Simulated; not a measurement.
An input for the program (AlBO3 (R-3c)):

```yaml
crystal:
  lattice:
    - [2.2319, 1.2885880658, 4.5816666667]
    - [-2.2319, 1.2885880658, 4.5816666667]
    - [0.0, -2.5771761316, 4.5816666667]
  atoms:
    - { symbol: Al, position: [0.0, 0.0, 0.0] }
    - { symbol: Al, position: [0.5, 0.5, 0.5] }
    - { symbol: B, position: [0.25, 0.25, 0.25] }
    - { symbol: B, position: [0.75, 0.75, 0.75] }
    - { symbol: O, position: [0.94098, 0.55902, 0.25] }
    - { symbol: O, position: [0.25, 0.94098, 0.55902] }
    - { symbol: O, position: [0.55902, 0.25, 0.94098] }
    - { symbol: O, position: [0.05902, 0.44098, 0.75] }
    - { symbol: O, position: [0.75, 0.05902, 0.44098] }
    - { symbol: O, position: [0.44098, 0.75, 0.05902] }
kpoints:
  mp_grid: { grid: [4, 4, 4] }
hamiltonian:
  xc: pbe
scf:
  occupations: { method: fixed }
gw:
  n_empty_bands: 329
  ecut_chi: 150.0
  qp_bands: [v3, c3]
  qp_kpoints: band_edges
  screening: { model: godby_needs }
```

```sh
dft run input.yaml --threads 3 --pin off --max-ram 64512MiB --backend cuda --events-out ev --progress --plain --runs-dir out --devices 1 --max-vram 24GiB  # rebuilt from the run's record
```

Question: Estimate wall time and host memory on 1 × NVIDIA H100 80GB HBM3 (shared by 3 runs) with 3 threads of AMD EPYC 7R13 (Zen 3), shared host.

It took 27 s; on shared hardware allow 13 s to 53 s. Peak host memory was 2.1 GiB. The sizes that set the cost: 1539 plane waves a state, 13 irreducible k points, 353 bands summed, 333 plane waves in the screening and 6 SCF cycles.

The screening grows as filled bands × empty bands × pairs of k points, times the square of the screening basis for the matrix.

[Paths, hosts, dates, memory and timing lines, banners, echoed tables and standing remarks are left out of the program output.]

[Logs are printed without paths, hosts, clocks, repeated set-up lines and the standing remarks that a program may print on its own settings, such as how far it seeks lower states.]

[Runs of the session that timed out or met a known fault of the program may be left out.]

[Cells called generated may have been cut or substituted from an entry of the Crystallography Open Database or the Materials Project.]

[Hosts, paths, dates, database ids (printed as entryN), source tags and the programs' standing remarks are cut or masked in the printed files.]
